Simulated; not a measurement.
# Cl_F in LiF (Fm-3m), charge +1

One charge state (+1) of a substitutional impurity in LiF (Fm-3m), run in a cell of 54 host atoms with 1 F taken out and 1 Cl put in.

Main program and level: unnamed code; plane-wave PAW DFT, PBEsol; relaxation and single points of a defect supercell at fixed charge in a uniform background.

**1. Set-up**

The cell holds 54 atoms: 27 Li, 26 F and 1 Cl. Cell: a = 8.499 Å, b = 8.499 Å, c = 8.499 Å, α = 60.0°, β = 60.0°, γ = 60.0°. It derives from LiF (space group Fm-3m). Nearest the centre at fractional (0.500, 0.500, 0.500): Cl28 at 0.00 Å, Li29 at 2.00 Å, Li35 at 2.00 Å, Li51 at 2.00 Å, Li47 at 2.00 Å, Li45 at 2.00 Å, Li33 at 2.00 Å, F12 at 2.83 Å. The cell carries charge +1.

Screening for the image-charge correction: ε∞ = 2.09, ε0 = 9.46, from a response run on this crystal (DFPT, PBEsol) at that run's own cell.

The cell's shortest repeat is 8.5 Å.

The run is spin-polarised, with the moment locked to 1 μB.

**2. Geometry, PBEsol**

Random displacements of about 0.05 Å break the site symmetry at the start, so that the relaxation can reach a distorted minimum if there is one. Forces are taken at one point at (¼, ¼, ¼). The cell holds 1 electron fewer than the neutral one, with a uniform background that keeps it neutral on the whole. The electron count is odd, so at least one spin is unpaired; this run locks the moment at 1 μB.

A first try with fixed occupations did not converge (100 cycles in all, 58 s). This run has a Fermi–Dirac width of 0.01 eV.

Input file qp1_M1.relax_smeared/input.yaml:

```yaml
crystal:
  lattice:
    - [0.0, 6.00988155, 6.00988155]
    - [6.00988155, 0.0, 6.00988155]
    - [6.00988155, 6.00988155, 0.0]
  atoms:
    - { symbol: Li, position: [0.0, 0.0, 0.0] }
    - { symbol: F, position: [0.16666667, 0.16666667, 0.16666667] }
    - { symbol: Li, position: [0.0, 0.0, 0.33333333] }
    - { symbol: F, position: [0.16666667, 0.16666667, 0.5] }
    - { symbol: Li, position: [0.0, 0.0, 0.66666667] }
    - { symbol: F, position: [0.16666667, 0.16666667, 0.83333333] }
    - { symbol: Li, position: [0.0, 0.33333333, 0.0] }
    - { symbol: F, position: [0.16666667, 0.5, 0.16666667] }
    - { symbol: Li, position: [0.0, 0.33333333, 0.33333333] }
    - { symbol: F, position: [0.16666667, 0.5, 0.5] }
    - { symbol: Li, position: [0.0, 0.33333333, 0.66666667] }
    - { symbol: F, position: [0.16666667, 0.5, 0.83333333] }
    - { symbol: Li, position: [0.0, 0.66666667, 0.0] }
    - { symbol: F, position: [0.16666667, 0.83333333, 0.16666667] }
    - { symbol: Li, position: [0.0, 0.66666667, 0.33333333] }
    - { symbol: F, position: [0.16666667, 0.83333333, 0.5] }
    - { symbol: Li, position: [0.0, 0.66666667, 0.66666667] }
    - { symbol: F, position: [0.16666667, 0.83333333, 0.83333333] }
    - { symbol: Li, position: [0.33333333, 0.0, 0.0] }
    - { symbol: F, position: [0.5, 0.16666667, 0.16666667] }
    - { symbol: Li, position: [0.33333333, 0.0, 0.33333333] }
    - { symbol: F, position: [0.5, 0.16666667, 0.5] }
    - { symbol: Li, position: [0.33333333, 0.0, 0.66666667] }
    - { symbol: F, position: [0.5, 0.16666667, 0.83333333] }
    - { symbol: Li, position: [0.33333333, 0.33333333, 0.0] }
    - { symbol: F, position: [0.5, 0.5, 0.16666667] }
    - { symbol: Li, position: [0.33333333, 0.33333333, 0.33333333] }
    - { symbol: Cl, position: [0.5, 0.5, 0.5] }
    - { symbol: Li, position: [0.33333333, 0.33333333, 0.66666667] }
    - { symbol: F, position: [0.5, 0.5, 0.83333333] }
    - { symbol: Li, position: [0.33333333, 0.66666667, 0.0] }
    - { symbol: F, position: [0.5, 0.83333333, 0.16666667] }
    - { symbol: Li, position: [0.33333333, 0.66666667, 0.33333333] }
    - { symbol: F, position: [0.5, 0.83333333, 0.5] }
    - { symbol: Li, position: [0.33333333, 0.66666667, 0.66666667] }
    - { symbol: F, position: [0.5, 0.83333333, 0.83333333] }
    - { symbol: Li, position: [0.66666667, 0.0, 0.0] }
    - { symbol: F, position: [0.83333333, 0.16666667, 0.16666667] }
    - { symbol: Li, position: [0.66666667, 0.0, 0.33333333] }
    - { symbol: F, position: [0.83333333, 0.16666667, 0.5] }
    - { symbol: Li, position: [0.66666667, 0.0, 0.66666667] }
    - { symbol: F, position: [0.83333333, 0.16666667, 0.83333333] }
    - { symbol: Li, position: [0.66666667, 0.33333333, 0.0] }
    - { symbol: F, position: [0.83333333, 0.5, 0.16666667] }
    - { symbol: Li, position: [0.66666667, 0.33333333, 0.33333333] }
    - { symbol: F, position: [0.83333333, 0.5, 0.5] }
    - { symbol: Li, position: [0.66666667, 0.33333333, 0.66666667] }
    - { symbol: F, position: [0.83333333, 0.5, 0.83333333] }
    - { symbol: Li, position: [0.66666667, 0.66666667, 0.0] }
    - { symbol: F, position: [0.83333333, 0.83333333, 0.16666667] }
    - { symbol: Li, position: [0.66666667, 0.66666667, 0.33333333] }
    - { symbol: F, position: [0.83333333, 0.83333333, 0.5] }
    - { symbol: Li, position: [0.66666667, 0.66666667, 0.66666667] }
    - { symbol: F, position: [0.83333333, 0.83333333, 0.83333333] }
  host:
    repeats: [3, 3, 3]
    atoms:
      - { symbol: Li, position: [0.0, 0.0, 0.0] }
      - { symbol: F, position: [0.5, 0.5, 0.5] }
total_charge: 1
basis:
  ecutwfc: 420
  xc_grid: 2
hamiltonian:
  xc: pbesol
  pseudopotentials: { kind: paw, paw: { folder: soft_1 }, xc_functional: pbe }
kpoints:
  mp_grid: { grid: [1, 1, 1], shift: [0.25, 0.25, 0.25] }
magnetization:
  spin_polarized: true
  initial_magnetization: 1
  spin_locking: { lock_magnetization: hard }
scf:
  occupations: { method: fermi_dirac, width: 0.01 }
  max_iter: 100
output:
  forces: true
  charged_corrections:
    epsilon: 2.09
    static_epsilon: 9.46
    defect_position: [0.5, 0.5, 0.5]
relax:
  f_tol: 0.02
  max_steps: 80
  random_displacement: { amplitude: 0.05, seed: 8673 }
checkpoint:
  write: "../qp1_M1.relax_smeared.run"
  compress: false
  write_wavefunctions: true
  write_every: 100000
```

Command:

```sh
> dft run input.yaml --threads 4 --pin off --max-ram 7536MiB --backend cpu --events-out ev --progress --plain --runs-dir out
```

Numbers of over 12 decimals in the logs are rounded to 6 here.

Log:

```text
[... repeated set-up lines and file paths are left out, and long positions are rounded to six places ...]
Engine: dft, aarch64-unknown-linux-gnu
Pseudopotentials: kind: paw
Pseudopotential: Li, paw, valence charge 3, recommended cutoff 420 eV (normal), soft_1/Li.paw
Pseudopotential: F, paw, valence charge 7, recommended cutoff 420 eV (normal), soft_1/F.paw
Pseudopotential: Cl, paw, valence charge 7, recommended cutoff 420 eV (normal), soft_1/Cl.paw
Functional definition: PBEsol
  exchange = pbesol_x
  correlation = pbesol_c
Crystal: 54 atoms, lattice volume = 434.138 Å³
Basis set: ecut = 420 eV, 8441 PW (Γ), exchange–correlation on 120×120×120 points (8 copies of the dense FFT grid, shifted against one another)
Bands: 189, of which v1, the nominal top of the filled ones, is band 135 counted from 1 (134 counted from 0)
Symmetry: 1 space group operations
k-points: 1
Non-local potential: Li, projectors of the file, l = 0: 3, l = 1: 2, l = 2: 1
Non-local potential: F, projectors of the file, l = 0: 2, l = 1: 2, l = 2: 1
Non-local potential: Cl, projectors of the file, l = 0: 2, l = 1: 2, l = 2: 1
PAW form: soft (Blöchl's): semilocal exchange-correlation on the pseudo side does not see the compensation charge
PAW frozen core: F, regenerated for the run's functional, and the local potential with it (the file was generated under x = pbe(κ = 0.804, μ = 0.219515), c = pbe(β = 0.066725))
PAW frozen core: Cl, regenerated for the run's functional, and the local potential with it (the file was generated under x = pbe(κ = 0.804, μ = 0.219515), c = pbe(β = 0.066725))
PAW one-centre angular grid: Li, 110 points (default); XC on 64 Gauss nodes
PAW one-centre angular grid: F, 110 points (default); XC on 64 Gauss nodes
PAW one-centre angular grid: Cl, 110 points (default); XC on 64 Gauss nodes
Initial density: superposition of atomic densities (chi_scale 0.1, normalization cell, long waves kept (reshape's long-wave potential 0.20 eV rms))
Starting moments: Σ|m| = 1 μB on 54 of 54 sites
Initial wavefunctions: pseudopotential atomic-orbital guess
Functional: x = pbesol(κ = 0.804, μ = 0.123457), c = pbesol(β = 0.046)
SCF iter   1: F=—  HF=-27435.331354 eV  |F-HF|=—  |Δ(HF+E_count)|=         —  Δρ=3.98e-2 (↑3.01e-2 ↓3.98e-2)  dr2=1.46e1  dr2_m=3.90e-1  M=1.000 μB ∫|m|=1.031 μB  β_m=0.30  ethr=3.10e-3  ⟨swp⟩=6.0  Hψ=1624  notcnv=0  defer=60
preconditioner: auto → Resta (q_TF=auto, 2.519 Å⁻¹)  ε∞=2.9  [insulator: Δε(μ)=0.084 eV  Ē_g=18.994 eV  σ=0.010 eV  W_gap=0.97  n_scr=112 (ndim 8)  ℏωp=26.1 eV  f_vac=0.000  D(μ)=2.96/eV (n_scr^D=14)  ε∞_Penn≈2.9]
spin=Collinear: Resta preconditioning applied to the charge; magnetization (m = ρ↑ − ρ↓) channel mixes plain (no charge-response kernel on spin).
SCF iter   2: F=—  HF=-27435.159400 eV  |F-HF|=—  |Δ(HF+E_count)|=   1.72e-1  Δρ=2.83e-2 (↑2.12e-2 ↓2.83e-2)  dr2=7.37e0  dr2_m=2.05e-1  M=1.000 μB ∫|m|=1.042 μB  β_m=0.45  ethr=3.10e-3  ⟨swp⟩=2.0  Hψ=444  notcnv=0  defer=100
SCF iter   3: F=—  HF=-27435.952617 eV  |F-HF|=—  |Δ(HF+E_count)|=   7.93e-1  Δρ=2.35e-2 (↑1.38e-2 ↓2.35e-2)  dr2=4.18e0  dr2_m=2.56e-1  M=1.000 μB ∫|m|=1.073 μB  β_m=0.53  ethr=2.74e-3  ⟨swp⟩=2.0  Hψ=452  notcnv=0  defer=92
SCF iter   4: F=—  HF=-27436.315032 eV  |F-HF|=—  |Δ(HF+E_count)|=   3.62e-1  Δρ=1.52e-2 (↑4.45e-3 ↓1.52e-2)  dr2=1.57e0  dr2_m=2.30e-1  M=1.000 μB ∫|m|=1.131 μB  β_m=0.58  ethr=1.56e-3  ⟨swp⟩=2.0  Hψ=452  notcnv=0  defer=92
SCF iter   5: F=—  HF=-27436.164586 eV  |F-HF|=—  |Δ(HF+E_count)|=   1.50e-1  Δρ=1.12e-2 (↑4.51e-3 ↓1.12e-2)  dr2=9.49e-1  dr2_m=7.75e-2  M=1.000 μB ∫|m|=1.069 μB  β_m=0.50  ethr=5.84e-4  ⟨swp⟩=3.0  Hψ=474  notcnv=0  defer=92
SCF iter   6: F=—  HF=-27436.143395 eV  |F-HF|=—  |Δ(HF+E_count)|=   2.12e-2  Δρ=8.60e-3 (↑2.58e-3 ↓8.60e-3)  dr2=3.60e-1  dr2_m=6.88e-2  M=1.000 μB ∫|m|=1.085 μB  β_m=0.45  ethr=3.53e-4  ⟨swp⟩=2.0  Hψ=452  notcnv=0  defer=92
SCF iter   7: F=—  HF=-27436.141136 eV  |F-HF|=—  |Δ(HF+E_count)|=   2.26e-3  Δρ=9.57e-3 (↑1.71e-3 ↓9.57e-3)  dr2=5.19e-1  dr2_m=8.05e-2  M=1.000 μB ∫|m|=1.091 μB  β_m=0.37  ethr=1.34e-4  ⟨swp⟩=2.0  Hψ=302  notcnv=0  defer=92
SCF iter   8: F=—  HF=-27436.118288 eV  |F-HF|=—  |Δ(HF+E_count)|=   2.28e-2  Δρ=6.24e-3 (↑8.32e-4 ↓6.24e-3)  dr2=2.09e-1  dr2_m=4.03e-2  M=1.000 μB ∫|m|=1.080 μB  β_m=0.37  ethr=1.34e-4  ⟨swp⟩=2.0  Hψ=302  notcnv=0  defer=92
SCF iter   9: F=—  HF=-27436.116867 eV  |F-HF|=—  |Δ(HF+E_count)|=   1.42e-3  Δρ=6.76e-3 (↑4.63e-4 ↓6.76e-3)  dr2=3.14e-1  dr2_m=4.37e-2  M=1.000 μB ∫|m|=1.069 μB  β_m=0.36  ethr=7.78e-5  ⟨swp⟩=2.0  Hψ=302  notcnv=0  defer=92
SCF iter  10: F=—  HF=-27436.109580 eV  |F-HF|=—  |Δ(HF+E_count)|=   7.29e-3  Δρ=3.31e-3 (↑4.04e-4 ↓3.31e-3)  dr2=6.35e-2  dr2_m=1.06e-2  M=1.000 μB ∫|m|=1.063 μB  β_m=0.39  ethr=7.78e-5  ⟨swp⟩=1.0  Hψ=361  notcnv=0  defer=92
SCF iter  11: F=—  HF=-27436.106730 eV  |F-HF|=—  |Δ(HF+E_count)|=   2.85e-3  Δρ=2.35e-3 (↑2.63e-4 ↓2.35e-3)  dr2=2.13e-2  dr2_m=5.55e-3  M=1.000 μB ∫|m|=1.062 μB  β_m=0.37  ethr=2.36e-5  ⟨swp⟩=2.0  Hψ=294  notcnv=0  defer=92
SCF iter  12: F=—  HF=-27436.106161 eV  |F-HF|=—  |Δ(HF+E_count)|=   5.69e-4  Δρ=1.93e-3 (↑2.65e-4 ↓1.93e-3)  dr2=1.97e-2  dr2_m=3.46e-3  M=1.000 μB ∫|m|=1.064 μB  β_m=0.29  ethr=7.90e-6  ⟨swp⟩=2.0  Hψ=384  notcnv=0  defer=92
SCF iter  13: F=—  HF=-27436.105440 eV  |F-HF|=—  |Δ(HF+E_count)|=   7.21e-4  Δρ=9.59e-4 (↑1.50e-4 ↓9.59e-4)  dr2=5.23e-3  dr2_m=9.54e-4  M=1.000 μB ∫|m|=1.062 μB  β_m=0.30  ethr=7.31e-6  ⟨swp⟩=1.5  Hψ=288  notcnv=0  defer=92
SCF iter  14: F=—  HF=-27436.105870 eV  |F-HF|=—  |Δ(HF+E_count)|=   4.30e-4  Δρ=5.01e-4 (↑9.63e-5 ↓5.01e-4)  dr2=1.44e-3  dr2_m=2.74e-4  M=1.000 μB ∫|m|=1.062 μB  β_m=0.28  ethr=1.94e-6  ⟨swp⟩=1.0  Hψ=361  notcnv=0  defer=92
SCF iter  15: F=—  HF=-27436.105810 eV  |F-HF|=—  |Δ(HF+E_count)|=   6.04e-5  Δρ=2.46e-4 (↑6.42e-5 ↓2.46e-4)  dr2=3.39e-4  dr2_m=6.80e-5  M=1.000 μB ∫|m|=1.062 μB  β_m=0.30  ethr=5.36e-7  ⟨swp⟩=1.0  Hψ=286  notcnv=0  defer=92
SCF iter  16: F=—  HF=-27436.105799 eV  |F-HF|=—  |Δ(HF+E_count)|=   1.06e-5  Δρ=7.13e-5 (↑3.72e-5 ↓7.13e-5)  dr2=3.02e-5  dr2_m=6.32e-6  M=1.000 μB ∫|m|=1.062 μB  β_m=0.33  ethr=1.26e-7  ⟨swp⟩=1.0  Hψ=286  notcnv=0  defer=92
SCF iter  17: F=—  HF=-27436.105798 eV  |F-HF|=—  |Δ(HF+E_count)|=   7.98e-7  Δρ=3.11e-5 (↑1.77e-5 ↓3.11e-5)  dr2=5.84e-6  dr2_m=9.95e-7  M=1.000 μB ∫|m|=1.062 μB  β_m=0.34  ethr=3.72e-9  ⟨swp⟩=2.0  Hψ=867  notcnv=0
SCF iter  18: F=—  HF=-27436.105799 eV  |F-HF|=—  |Δ(HF+E_count)|=   2.29e-7  Δρ=1.79e-5 (↑6.34e-6 ↓1.79e-5)  dr2=1.28e-6  dr2_m=3.11e-7  M=1.000 μB ∫|m|=1.062 μB  β_m=0.41  ethr=2.17e-9  ⟨swp⟩=3.0  Hψ=815  notcnv=0
[...]
SCF iter   1: F=—  HF=-27438.342125 eV  |F-HF|=—  |Δ(HF+E_count)|=         —  Δρ=4.60e-3 (↑6.19e-4 ↓4.60e-3)  dr2=8.42e-2  dr2_m=2.02e-2  M=1.000 μB ∫|m|=1.081 μB  β_m=0.30  ethr=2.27e-4  ⟨swp⟩=4.0  Hψ=784  notcnv=0  defer=36
SCF iter   2: F=—  HF=-27438.336843 eV  |F-HF|=—  |Δ(HF+E_count)|=   5.28e-3  Δρ=1.08e-3 (↑7.73e-4 ↓1.08e-3)  dr2=7.18e-3  dr2_m=3.62e-4  M=1.000 μB ∫|m|=1.080 μB  β_m=0.29  ethr=3.13e-5  ⟨swp⟩=2.0  Hψ=532  notcnv=0  defer=92
SCF iter   3: F=—  HF=-27438.336272 eV  |F-HF|=—  |Δ(HF+E_count)|=   5.70e-4  Δρ=7.77e-4 (↑4.19e-4 ↓7.77e-4)  dr2=3.06e-3  dr2_m=6.37e-4  M=1.000 μB ∫|m|=1.080 μB  β_m=0.46  ethr=2.67e-6  ⟨swp⟩=2.0  Hψ=436  notcnv=0  defer=92
SCF iter   4: F=—  HF=-27438.336402 eV  |F-HF|=—  |Δ(HF+E_count)|=   1.30e-4  Δρ=2.89e-4 (↑2.10e-4 ↓2.89e-4)  dr2=5.83e-4  dr2_m=3.94e-5  M=1.000 μB ∫|m|=1.080 μB  β_m=0.44  ethr=1.14e-6  ⟨swp⟩=2.0  Hψ=373  notcnv=0  defer=92
SCF iter   5: F=—  HF=-27438.336405 eV  |F-HF|=—  |Δ(HF+E_count)|=   3.25e-6  Δρ=1.53e-4 (↑7.66e-5 ↓1.53e-4)  dr2=1.02e-4  dr2_m=1.29e-5  M=1.000 μB ∫|m|=1.080 μB  β_m=0.56  ethr=2.17e-7  ⟨swp⟩=2.0  Hψ=447  notcnv=0  defer=92
SCF iter   6: F=—  HF=-27438.336403 eV  |F-HF|=—  |Δ(HF+E_count)|=   1.93e-6  Δρ=6.84e-5 (↑3.16e-5 ↓6.84e-5)  dr2=2.19e-5  dr2_m=3.01e-6  M=1.000 μB ∫|m|=1.080 μB  β_m=0.66  ethr=3.78e-8  ⟨swp⟩=2.0  Hψ=496  notcnv=0  defer=92
SCF iter   7: F=—  HF=-27438.336968 eV  |F-HF|=—  |Δ(HF+E_count)|=   5.64e-4  Δρ=5.83e-5 (↑1.26e-5 ↓5.83e-5)  dr2=1.35e-5  dr2_m=2.86e-6  M=1.000 μB ∫|m|=1.080 μB  β_m=0.56  ethr=8.13e-9  ⟨swp⟩=2.0  Hψ=473  notcnv=0  defer=92
SCF iter   8: F=—  HF=-27438.336967 eV  |F-HF|=—  |Δ(HF+E_count)|=   1.05e-6  Δρ=1.42e-5 (↑4.15e-6 ↓1.42e-5)  dr2=7.86e-7  dr2_m=1.78e-7  M=1.000 μB ∫|m|=1.080 μB  β_m=0.56  ethr=5.02e-9  ⟨swp⟩=2.0  Hψ=446  notcnv=0  defer=92
SCF iter   9: F=—  HF=-27438.336967 eV  |F-HF|=—  |Δ(HF+E_count)|=   4.55e-8  Δρ=5.86e-6 (↑2.32e-6 ↓5.86e-6)  dr2=1.27e-7  dr2_m=3.84e-8  M=1.000 μB ∫|m|=1.080 μB  β_m=0.65  ethr=2.92e-10  ⟨swp⟩=2.0  Hψ=442  notcnv=0  defer=92
iter 10 did not close the SCF: its close was put off for a magnetic moment that had not settled (scf_convergence_deferred on its scf_iter line)
SCF iter  10: F=-27438.336967 eV  HF=-27438.336967 eV  |F-HF|=1.12e-8  |Δ(HF+E_count)|=   1.39e-8  Δρ=1.99e-6 (↑8.44e-7 ↓1.99e-6)  dr2=1.90e-8  dr2_m=4.26e-9  M=1.000 μB ∫|m|=1.080 μB  β_m=0.60  ethr=3.72e-11  ⟨swp⟩=4.0  Hψ=900  notcnv=0
SCF iter  11: F=-27438.336967 eV  HF=-27438.336967 eV  |F-HF|=8.15e-10  |Δ(HF+E_count)|=  3.71e-10  Δρ=5.54e-7 (↑3.07e-7 ↓5.54e-7)  dr2=1.70e-9  dr2_m=3.06e-10  M=1.000 μB ∫|m|=1.080 μB  ethr=7.08e-12  ⟨swp⟩=1.0  Hψ=887  notcnv=0
SCF 21 converged in 11 iterations: F = -27438.336967 eV  dr2 = 1.70e-9
relax step  21: F+E_penalty+E_count = -27438.33696665 eV  Δ(F+E_penalty+E_count) = -4.813e-4 eV  max|allowed force component| = 8.668e-3 eV/Å  Δτ_max = 0.0158 Å  (11 SCF iters, accepted)
NSCF: frozen V_eff on 1 k-points
the band table was solved once a step of the walk had ended and its energy, with any forces and stress, was formed, with the checks that follow a solve (1686 applications of the Hamiltonian). They found nothing against the state; [...]
SCF converged after 11 iterations
Stability checked in part: among states of this total moment the steps that led to this state did not find it unstable. No probe was made; neither looks for a lower state of another moment (fixed_total_moment; see scf.lower_state_search)
Magnetization: 1.0000 μB (135.0000 up, 134.0000 down)
Absolute magnetization: 1.0803 μB (∫|ρ↑−ρ↓|, with the PAW one-centre terms)
Spin contamination: 0.0012 ħ² per cell (⟨S²⟩ above its minimum at these occupations)
Per-site moments (μB) at R_I (Å): [(7.54009818704522e-6, 0.806252), (0.00285992, 0.812182), (2.4462639894281108e-5, 0.820118), [... 51 left out ...]
Free energy (F): -27438.336967 eV
Harris-Foulkes:  -27438.336967 eV  (|F-HF|=8.15e-10)
Internal energy: -27438.336775 eV  (E = F + TS)
E sigma→0 (E₀):  -27438.336871 eV
Entropy (-TS):   -0.000191 eV (-0.004 meV/atom)
Fermi energy:    1.875980 (↑ 6.194843, ↓ 1.875980) eV
--- Per-component energies (eV) ---
  E_band       = -3053.751590
  E_kinetic    = 5774.478172
  E_local      = -17060.999802  (includes V_loc(G=0)·N_el)
  E_nonlocal   = 1784.848126
  E_hartree    = 5897.259919
  E_xc         = -2341.823066
  E_vxc        = -3004.004084  (∫ρ·V_xc dr)
  E_paw        = -6407.133316  (= ΣΔE_a)
  E_vpaw       = -2342.620484  (= ΣTr[D̂ρ^β])
  E_aug_tail   = 0.025951  (compensation charges beyond the density's cutoff)
  E_ewald      = -15086.174701
  E_core_change = 1.181941  (= ΣΔE_core)
  E_smearing   = -0.000191  (= −TS)
  E_closure    = -0.000000  (closes the sum)
  E_deformation_potential = 16.080820  (in the stress; not in F)
  Σ components = -27438.336967   (vs F -27438.336967, Δ=0.00e0)
--- Forces (eV/Å), atoms counted from 1 ---
  atom   1  Li     0.00053103     0.00047427    -0.00077295
  atom   2  F      0.00173255    -0.00071697    -0.00033632
  [... 7 atoms left out ...]
  atom  10  F      0.00240607    -0.00110431     0.00384840
  [... 13 atoms left out ...]
  atom  24  F     -0.00030275    -0.00789696     0.00866788
  [... 3 atoms left out ...]
  atom  28  Cl    -0.00040435    -0.00148752     0.00591358
  atom  29  Li     0.00108009    -0.00279686    -0.00608785
  [... 2 atoms left out ...]
  atom  32  F     -0.00015689     0.00674945    -0.00754481
  atom  33  Li     0.00132771    -0.00265478    -0.00612660
  [... 1 atom left out ...]
  atom  35  Li    -0.00643179     0.00188330    -0.00019512
  [... 9 atoms left out ...]
  atom  45  Li     0.00535428    -0.00196121    -0.00270701
  [... 1 atom left out ...]
  atom  47  Li    -0.00127420     0.00341256     0.00287170
  [... 3 atoms left out ...]
  atom  51  Li    -0.00073574     0.00340739     0.00249918
  [... 3 atoms left out ...]
  max |Σ_I F_I| component: 1.04e-6 eV/Å
--- Charged-cell corrections in eV (Makov–Payne, q = +1.000 e, ε = 9.460) ---
  F (periodic)     = -27438.336967  (uncorrected; the corrections below are reported, never added to it)
  E_corr1          = +0.290309  (monopole, q²α_M/2εL)
  F Makov-Payne    = -27438.046657  (F + E_corr1; no measured alignment; for a localised charge, not one spread in a band: unchecked)
  no potential alignment in this run, which stands beside a crystal: run the host's input off dft write-host-input, and read the two finished runs by dft place-levels (neither reads a slab, a wire or a sheet, whose cell leaves a vacuum)
--- Band table (eV) ---
  k-point 0 ↑: bands = ["-38.9852", "-38.9815", "-38.9728", "-38.9709", [... 181 left out ...] "18.5124", "18.5411", "18.6326", "18.6443"]
  k-point 0 ↓: bands = ["-38.9852", "-38.9816", "-38.9729", "-38.9710", [... 181 left out ...] "18.5207", "18.5497", "18.6476", "18.6653"]
--- Relaxed structure (21 steps of the walk, 19 accepted, 0 SCFs on fresh bases) ---
  F+E_penalty+E_count = -27438.33696665 eV   max|allowed force component| = 8.668e-3 eV/Å
  atoms:
    - { symbol: Li, position: [-5.679709545573441e-5, 0.000100, -0.000300] }
    - { symbol: F, position: [0.163418, 0.170553, 0.163642] }
    [... 7 atoms left out ...]
    - { symbol: F, position: [0.164939, 0.498534, 0.499030] }
    [... 13 atoms left out ...]
    - { symbol: F, position: [0.500435, 0.162114, 0.835753] }
    [... 3 atoms left out ...]
    - { symbol: Cl, position: [0.499701, 0.500010, 0.499999] }
    - { symbol: Li, position: [0.319890, 0.304018, 0.680036] }
    [... 2 atoms left out ...]
    - { symbol: F, position: [0.499447, 0.837921, 0.163817] }
    - { symbol: Li, position: [0.315264, 0.685321, 0.312423] }
    [... 1 atom left out ...]
    - { symbol: Li, position: [0.320145, 0.695476, 0.681121] }
    [... 9 atoms left out ...]
    - { symbol: Li, position: [0.679845, 0.305012, 0.318147] }
    [... 1 atom left out ...]
    - { symbol: Li, position: [0.684793, 0.315032, 0.686846] }
    [... 3 atoms left out ...]
    - { symbol: Li, position: [0.679955, 0.696048, 0.319312] }
    [... 3 atoms left out ...]
```

Wall time 4.3 min (4 threads of Arm Neoverse V1, shared host); peak memory 1.2 GiB; 17 min of CPU time.

(Continued in part 2 of 2.)

[Logs are printed without paths, hosts, clocks, repeated set-up lines and the standing remarks that a program may print on its own settings, such as how far it seeks lower states.]

[Hosts, paths, dates, database ids (printed as entryN), source tags and the programs' standing remarks are cut or masked in the printed files.]

[A defect's name tells the site on which it was built; relaxed atoms can leave that site.]

[For some hosts the program warned that the k-mesh of the response run may be too coarse for force constants and the static dielectric constant; such warnings are not shown here.]
